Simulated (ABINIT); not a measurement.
# Ag (Silver): heat capacity C_V against temperature, fitted and tested on a withheld row

System: Ag (Silver), 1 Ag in the cell, space group Fm-3m. Cell as run: a = 2.934, b = 2.934, c = 2.934 Å, angles 60.0, 60.0, 60.0°, 1 atoms. From the study “Ag (Silver): phonons and their coupling to the electrons”.

Method: DFT PBE, scalar-relativistic, plane waves, PseudoDojo norm-conserving pseudopotentials (ABINIT 10.8.3). Settings shared by all rows: cutoff 37 Ha, 12×12×12 k-mesh, nonlocal form Legendre, Gaussian occupations, smearing width 0.01 Ha, 4×4×4 q-mesh, DOS mesh 19×19×19. These meshes don't fix the electron-phonon coupling of Ag (Silver): λ on the q mesh runs from 0.13 to 0.17 with the way of summing, weak coupling throughout. The base run prints -1.8 GPa, mostly the error of a finite basis; the relaxation, with a smoothed and higher cutoff, had brought the cell to rest. An error of this size shows a cutoff that is short for these files. These are harmonic frequencies at zero temperature: anharmonic shifts and linewidths and thermal expansion are left out.

Harmonic thermodynamic functions per atom, summed over the density of states scaled to three modes an atom; melting is ignored.

The table, with one value held back:

| temperature (K) | heat capacity C_V (J/mol-atom/K) |
| --- | --- |
| 0 | 0.00 |
| 50 | 13.13 |
| 100 | 20.76 |
| 200 | 23.78 |
| 300 | ? |
| 400 | 24.64 |
| 500 | 24.75 |
| 600 | 24.81 |
| 700 | 24.84 |
| 800 | 24.87 |
| 900 | 24.88 |
| 1000 | 24.90 |

What heat capacity C_V should the row at temperature = 300 K hold? Fit a suitable law to the other rows.

**Law.** At high temperature the harmonic heat capacity approaches 3R as C_V = 3R (1 − Θ²/20T² + b/T⁴), a parabola in 1/T², with Θ the second-moment Debye temperature. Only rows above 0.85 × 3R are used. In symbols, C_V = c0 + c1 w + c2 w², w = 10⁴/T², with heat capacity C_V in J/mol-atom/K.

**Fit.** Least squares on 8 rows gives c0 = 24.9451, c1 = -4.9497 and c2 = 1.158.

| temperature (K) | w | computed | fit | computed − fit |
| --- | --- | --- | --- | --- |
| 200 | 0.25 | 23.78 | 23.780 | 0.000 |
| 400 | 0.0625 | 24.64 | 24.640 | 0.000 |
| 500 | 0.04 | 24.75 | 24.749 | 0.001 |
| 600 | 0.027778 | 24.81 | 24.809 | 0.001 |
| 700 | 0.020408 | 24.84 | 24.845 | -0.005 |
| 800 | 0.015625 | 24.87 | 24.868 | 0.002 |
| 900 | 0.012346 | 24.88 | 24.884 | -0.004 |
| 1000 | 0.01 | 24.90 | 24.896 | 0.004 |

The intercept, 24.95, stands against 3R = 24.94 J/(mol K). From the linear term, Θ = √(−20 × 10⁴ c1 / c0) = 199 K.

**Prediction.** At temperature = 300 K, w = 0.11111, so the law predicts 24.409 J/mol-atom/K. The computed value is 24.42 J/mol-atom/K, 0.011 above the prediction (under 0.1 % of it). The row lies between fitted rows, so this is an interpolation. The miss is 3.7 times the rms residual of the fit, 0.003.

Wall times in the study that this comes from, which may hold more runs than are used here (ABINIT, PBE, Ag, 1 atom, k-mesh 12×12×12, cutoff 37 Ha), on shared hosts:

| run | q-mesh | hardware | wall time |
| --- | --- | --- | --- |
| single point | – | 16 MPI ranks of Arm Neoverse V2 | 3.8 s |
| phonons by linear response | 4×4×4 | 16 MPI ranks of Arm Neoverse V2 | 8.1 min |
| phonon density of states | 4×4×4 | 1 thread of Arm Neoverse V2 | 0.63 s |

Each time is that of one step. Some steps read the files of earlier runs, which need not all be listed here.

[Hosts, paths, dates, database ids (printed as entryN), source tags and the programs' standing remarks are cut or masked in the printed files.]
